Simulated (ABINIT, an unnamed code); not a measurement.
# Be3N2 (P6_3/mmc): G0W0 with ABINIT, start to end, part 3 of 3

Aim: the G0W0 gap of Be3N2 (P6_3/mmc) on PBEsol, step by step.

ABINIT 10.8.3; PBEsol and many-body steps on it, plane waves. Known limits of the many-body steps: not at the basis limit; coarse k mesh.

So far. Step 3 (Bands along the symmetry lines): The gap is 3.248 eV, −0.163 eV from the run before at this level. Step 4 (Empty states on the mesh, 3×3×1 mesh, 91 bands): On this mesh the gap is 4.575 eV. The earlier step found 3.410 eV, so this mesh misses an edge.

## (5) Screening, 3×3×1 mesh, 83 bands, screening to 119.7 eV

The RPA dielectric matrix is built and inverted for each q.

This step: RPA screening on PBEsol, plane waves, norm-conserving pseudopotentials.

run.abi reads:

```
acell 3*1.0 Angstrom
rprim 
  2.841679226310 0.000000000023 0.000000000000
  -1.420839613175 2.460966399380 0.000000000000
  0.000000000000 0.000000000000 9.746841010000
ntypat 2
znucl 4 7
natom 10
typat 1 1 1 1 1 1 2 2 2 2
xred 
  0.333333333333 0.666666666667 0.078485970000
  0.666666666667 0.333333333333 0.578485970000
  0.666666666667 0.333333333333 0.921514030000
  0.333333333333 0.666666666667 0.421514030000
  0.000000000000 0.000000000000 0.250000000000
  0.000000000000 0.000000000000 0.750000000000
  0.000000000000 0.000000000000 0.000000000000
  0.000000000000 0.000000000000 0.500000000000
  0.333333333333 0.666666666667 0.250000000000
  0.666666666667 0.333333333333 0.750000000000
pp_dirpath "pseudos"
pseudos "Be.upf, N.upf"
ecut 38
ngkpt 3 3 1
nshiftk 1
shiftk 0 0 0
kptopt 1
chksymbreak 0
istwfk *1
occopt 1
irdwfk 1
optdriver 3
nband 83
ecuteps 4.4
inclvkb 2
awtr 1
symchi 1
indata_prefix "in"
outdata_prefix "out"
tmpdata_prefix "tmp"
```

Started as:

```console
$ OMP_NUM_THREADS=1 mpirun -n 4 abinit run.abi > log
```

Numbers of over 12 decimals in the logs are rounded to 6 here.

The program printed:

```text
.Version 10.8.3 of ABINIT. v10.8.2 released Aug 2026.

 Symmetries : space group P6_3/m m c (#194); Bravais hP (primitive hexag.)
[... echo of the input left out ...]
== DATASET  1 ==================================================================
-   mpi_nproc: 4, omp_nthreads: 1 (-1 if OMP is not activated)

--- !DatasetInfo
iteration_state: {dtset: 1, }
dimensions: {natom: 10, nkpt: 3, mband: 83, nsppol: 1, nspinor: 1, nspden: 1, mpw: 5169, }
cutoff_energies: {ecut:  38.0, pawecutdg:  -1.0, }
electrons: {nelect:   4.40000000E+01, charge:   0.00000000E+00, occopt:   1.00000000E+00, tsmear:   1.00000000E-02, }

 SCREENING: Calculation of the susceptibility and dielectric matrices

 Based on a program developped by R.W. Godby, V. Olevano, G. Onida, and L. Reining.
 Incorporated in ABINIT by V. Olevano, G.-M. Rignanese, and M. Torrent.
.Using double precision arithmetic ; gwpc =  8

[... cell and pseudopotentials left out ...]
--------------------------------------------------------------------------------

 ==== K-mesh for the wavefunctions ====
 Number of points in the irreducible wedge :     3
[... list of points left out ...]
 Together with 24 symmetry operations and time-reversal symmetry
 yields     9 points in the full Brillouin Zone.

 ==== Q-mesh for the screening function ====
 Number of points in the irreducible wedge :     3
[... list of points left out ...]
 Together with 24 symmetry operations and time-reversal symmetry
 yields     9 points in the full Brillouin Zone.

 setmesh: FFT mesh size selected  =    18x   18x   72
          total number of points  =        23328

 vcoul_init : cutoff-mode = AUXILIARY_FUNCTION
 q-points for optical limit:   1
     1)      0.000010    0.000020    0.000030

- screening: taking advantage of time-reversal symmetry
- Maximum band index for partially occupied states nbvw = 22
- Remaining bands to be divided among processors   nbcw = 61
- Number of bands treated by each node ~15

 Number of electrons calculated from density =   44.0000; Expected =   44.0000
 average of density, n =  0.095656
 r_s =    1.3564
 omega_plasma =   29.8340 [eV]

 calculating chi0 at frequencies [eV] :
  1    0.000000E+00    0.000000E+00
  2    0.000000E+00    2.983399E+01

--------------------------------------------------------------------------------
  q-point number  1        q = ( 0.000000, 0.000000, 0.000000) [r.l.u.]
--------------------------------------------------------------------------------
[... chi0 elements left out ...]
 For q-point:  0.000010 0.000020 0.000030
  dielectric constant =   5.1135
  dielectric constant without local fields =   5.5412

  Average fulfillment of the sum rule on Im[epsilon] for q-point    1 :     59.74  [%]
[... wings left out ...]
  q-point number  2        q = ( 0.333333, 0.000000, 0.000000) [r.l.u.]
--------------------------------------------------------------------------------
[... chi0 elements left out ...]
  Average fulfillment of the sum rule on Im[epsilon] for q-point    2 :     55.96  [%]

 [... 1 further q-points ...]
```

Numbers from this step:

| Property | Result |
| --- | --- |
| ε∞ with local fields, on this mesh, along the program's q direction | 5.114 |
| the same without local fields | 5.541 |
| plasma frequency | 29.83 eV |
| plane waves in the screening matrix | 215 |

Local fields lower ε∞ by 8 %. On a Γ-centred mesh this coarse the value itself is usually too large, while a short band sum pulls it down.

## (6) Self-energy, 3×3×1 mesh, 83 bands, screening to 119.7 eV

The self-energy is evaluated for the states that the input lists, and the levels follow from it, in one-shot runs by the linearised quasiparticle equation.

This step: G0W0 on PBEsol, plane waves, norm-conserving pseudopotentials.

Edit run.abi of step 5 so:

```diff
@@ -31,8 +31,17 @@
 irdwfk 1
-optdriver 3
+optdriver 4
 nband 83
+gwcalctyp 0
+ecutsigx 38
+symsigma 1
+nkptgw 2
+kptgw 
+  0.0000000000 0.0000000000 0.0000000000
+  0.3333333333 0.0000000000 0.0000000000
+bdgw 
+  21 24
+  21 24
 ecuteps 4.4
-inclvkb 2
-awtr 1
-symchi 1
+irdscr 1
+ppmodel 1
 indata_prefix "in"
```

The program printed:

```text
.Version 10.8.3 of ABINIT. v10.8.2 released Aug 2026.

 Symmetries : space group P6_3/m m c (#194); Bravais hP (primitive hexag.)
[... echo of the input left out ...]
== DATASET  1 ==================================================================
-   mpi_nproc: 4, omp_nthreads: 1 (-1 if OMP is not activated)

--- !DatasetInfo
iteration_state: {dtset: 1, }
dimensions: {natom: 10, nkpt: 3, mband: 83, nsppol: 1, nspinor: 1, nspden: 1, mpw: 5169, }
cutoff_energies: {ecut:  38.0, pawecutdg:  -1.0, }
electrons: {nelect:   4.40000000E+01, charge:   0.00000000E+00, occopt:   1.00000000E+00, tsmear:   1.00000000E-02, }

 SIGMA: Calculation of the GW corrections

 Based on a program developped by R.W. Godby, V. Olevano, G. Onida, and L. Reining.
 Incorporated in ABINIT by V. Olevano, G.-M. Rignanese, and M. Torrent.
.Using double precision arithmetic ; gwpc =  8

[... cell and pseudopotentials left out ...]
--------------------------------------------------------------------------------

 ==== K-mesh for the wavefunctions ====
 Number of points in the irreducible wedge :     3
[... list of points left out ...]
 Together with 24 symmetry operations and time-reversal symmetry
 yields     9 points in the full Brillouin Zone.

 ==== Q-mesh for screening function ====
 Number of points in the irreducible wedge :     3
[... list of points left out ...]
 Together with 24 symmetry operations and time-reversal symmetry
 yields     9 points in the full Brillouin Zone.

 vcoul_init : cutoff-mode = AUXILIARY_FUNCTION
 q-points for optical limit:   1
     1)      0.000010    0.000020    0.000030
 setmesh: FFT mesh size selected  =    25x   25x  108
          total number of points  =        67500

 Number of electrons calculated from density =   44.0000; Expected =   44.0000
 average of density, n =  0.095656
 r_s =    1.3564
 omega_plasma =   29.8340 [eV]

 === KS Band Gaps ===
  >>>> For spin  1
   Minimum direct gap =   5.6488 [eV], located at k-point      :   0.3333  0.0000  0.0000
   Fundamental gap    =   4.5748 [eV], Top of valence bands at :   0.0000  0.0000  0.0000
                                       Bottom of conduction at :   0.3333  0.0000  0.0000
 SIGMA fundamental parameters:
 PLASMON POLE MODEL  1
 number of plane-waves for SigmaX                 5169
 number of plane-waves for SigmaC and W            215
 number of plane-waves for wavefunctions          5169
 number of bands                                    83
 number of independent spin polarizations            1
 number of spinorial components                      1
 number of k-points in IBZ                           3
 number of q-points in IBZ                           3
 number of symmetry operations                      24
 number of k-points in BZ                            9
 number of q-points in BZ                            9
 number of frequencies for dSigma/dE                 9
 frequency step for dSigma/dE [eV]                0.25
 number of omega for Sigma on real axis              0
 max omega for Sigma on real axis  [eV]           0.00
 zcut for avoiding poles [eV]                     0.10

 EPSILON^-1 parameters (SCR file):
 dimension of the eps^-1 matrix on file            215
 dimension of the eps^-1 matrix used               215
 number of plane-waves for wavefunctions          5169
 number of bands                                    83
 number of q-points in IBZ                           3
 number of frequencies                               2
 number of real frequencies                          1
 number of imag frequencies                          1

 matrix elements of self-energy operator (all in [eV])

 Perturbative Calculation

--- !SelfEnergy_ee
iteration_state: {dtset: 1, }
kpoint     : [   0.000,    0.000,    0.000, ]
spin       : 1
KS_gap     :    6.089
QP_gap     :    7.632
Delta_QP_KS:    1.542
data: !SigmaeeData |
     Band     E0 <VxcDFT>   SigX SigC(E0)      Z dSigC/dE  Sig(E)    E-E0       E
       21   5.713 -17.596 -21.913   3.956   0.809  -0.236 -17.888  -0.292   5.422
       22   5.713 -17.596 -21.913   3.956   0.809  -0.236 -17.888  -0.292   5.422
       23  11.803 -13.756  -7.988  -4.250   0.824  -0.214 -12.505   1.251  13.053
       24  12.792 -14.083  -7.729  -4.544   0.820  -0.220 -12.599   1.484  14.275

--- !SelfEnergy_ee
iteration_state: {dtset: 1, }
kpoint     : [   0.333,    0.000,    0.000, ]
spin       : 1
KS_gap     :    5.649
QP_gap     :    7.275
Delta_QP_KS:    1.626
data: !SigmaeeData |
     Band     E0 <VxcDFT>   SigX SigC(E0)      Z dSigC/dE  Sig(E)    E-E0       E
       21   4.383 -16.476 -20.583   3.669   0.808  -0.237 -16.830  -0.354   4.029
       22   4.639 -16.964 -21.515   4.033   0.807  -0.239 -17.382  -0.419   4.221
       23  10.288 -11.928  -6.601  -3.888   0.839  -0.192 -10.721   1.207  11.495
       24  11.621 -12.067  -6.489  -4.029   0.838  -0.194 -10.769   1.298  12.919

== END DATASET(S) ==============================================================
================================================================================

 -outvars: echo values of variables after computation  --------
           etotal      0.0000000000E+00
            nband          83
             nkpt           3
          spgroup         194
 [... the other variables as echoed above ...]

 Calculation completed.
```

Numbers from this step:

```
G0W0 gap on the points computed              : 6.073 eV
starting gap on the mesh                     : 4.575 eV
k of the valence top                         : 0, 0, 0
k of the conduction bottom                   : 0.3333, 0, 0
Z at the valence top                         : 0.809
Z at the conduction bottom                   : 0.839
least direct G0W0 gap on the computed points : 7.274 eV
```

The gap on the mesh goes from 4.58 eV to 6.07 eV, a correction of +1.50 eV. The start differs from the 3.41 eV found before because the two sample other k points.

Limits: finite bands, cutoff and mesh; coarse k mesh. v1 is the top filled band, c1 the lowest empty one. The levels before and after the correction (eV, zero at the valence-band top of each column):

```csv
,conduction bottom,valence top
Kohn-Sham,4.58,0.00
G0W0,6.07,0.00
```

```csv
,level,energy (eV)
Kohn-Sham,Γ v2-v1,0.000
Kohn-Sham,Γ c1,6.089
Kohn-Sham,Γ c2,7.079
Kohn-Sham,(0.333 0 0) v2,-1.330
Kohn-Sham,(0.333 0 0) v1,-1.074
Kohn-Sham,(0.333 0 0) c1,4.575
Kohn-Sham,(0.333 0 0) c2,5.908
G0W0,Γ v2-v1,0.000
G0W0,Γ c1,7.631
G0W0,Γ c2,8.853
G0W0,(0.333 0 0) v2,-1.393
G0W0,(0.333 0 0) v1,-1.201
G0W0,(0.333 0 0) c1,6.073
G0W0,(0.333 0 0) c2,7.497
```

## (8) Summary of results

| Property | Result |
| --- | --- |
| PBEsol gap | 3.25 eV, indirect |
| G0W0 gap on the mesh | 6.07 eV |
| G0W0 gap over the zone (rigid shift) | 4.75 eV |
| GW settings | 3×3×1 mesh, 83 bands, screening to 119.7 eV, Godby-Needs plasmon pole |
| known limits | not at the basis limit; coarse k mesh |

In words: G0W0 moves the gap on the mesh from 4.58 eV to 6.07 eV (+1.50 eV), with Z of 0.81 and 0.84 at the edges. The mesh misses the band edges by 1.33 eV in all; a rigid shift gives 4.75 eV for the zone. Local fields lower the RPA ε∞ on this mesh from 5.54 to 5.11; a Γ-centred mesh this coarse tends to raise both, most where the direct gap is narrow, while a short band sum lowers them. Only 2 of the mesh's irreducible points were corrected, so a valley elsewhere could overtake. Bands and cutoff are finite, so the gap is not at the basis limit. The miss can reach some tenths of an eV and take either sign; the mesh is an error of its own. In the G0W0 run levels were corrected at 2 k points alone, so a gap called «on the mesh» is the least over those, and an edge elsewhere would be missed. A denser mesh or path gives a starting gap of 3.25 eV: the GW mesh misses a band edge, so its gaps are not the fundamental one. The 3×3×1 mesh is coarse for this cell, which bears on the long-range parts of exchange and screening.

[Paths, hosts, dates, memory and timing lines, banners, echoed tables and standing remarks are left out of the program output.]

[Logs are printed without paths, hosts, clocks, repeated set-up lines and the standing remarks that a program may print on its own settings, such as how far it seeks lower states.]

[Runs of the session that timed out or met a known fault of the program may be left out.]

[Hosts, paths, dates, database ids (printed as entryN), source tags and the programs' standing remarks are cut or masked in the printed files.]

[G0W0 gaps are taken among the corrected bands and points alone; a level outside them can change the order at an edge.]

[Where the unnamed code stands beside ABINIT at settings called matched, ABINIT's density can come from a denser mesh and the files from another edition; pairs whose starting gaps differed by over 0.03 eV were left out, so agreement reads better than it is.]
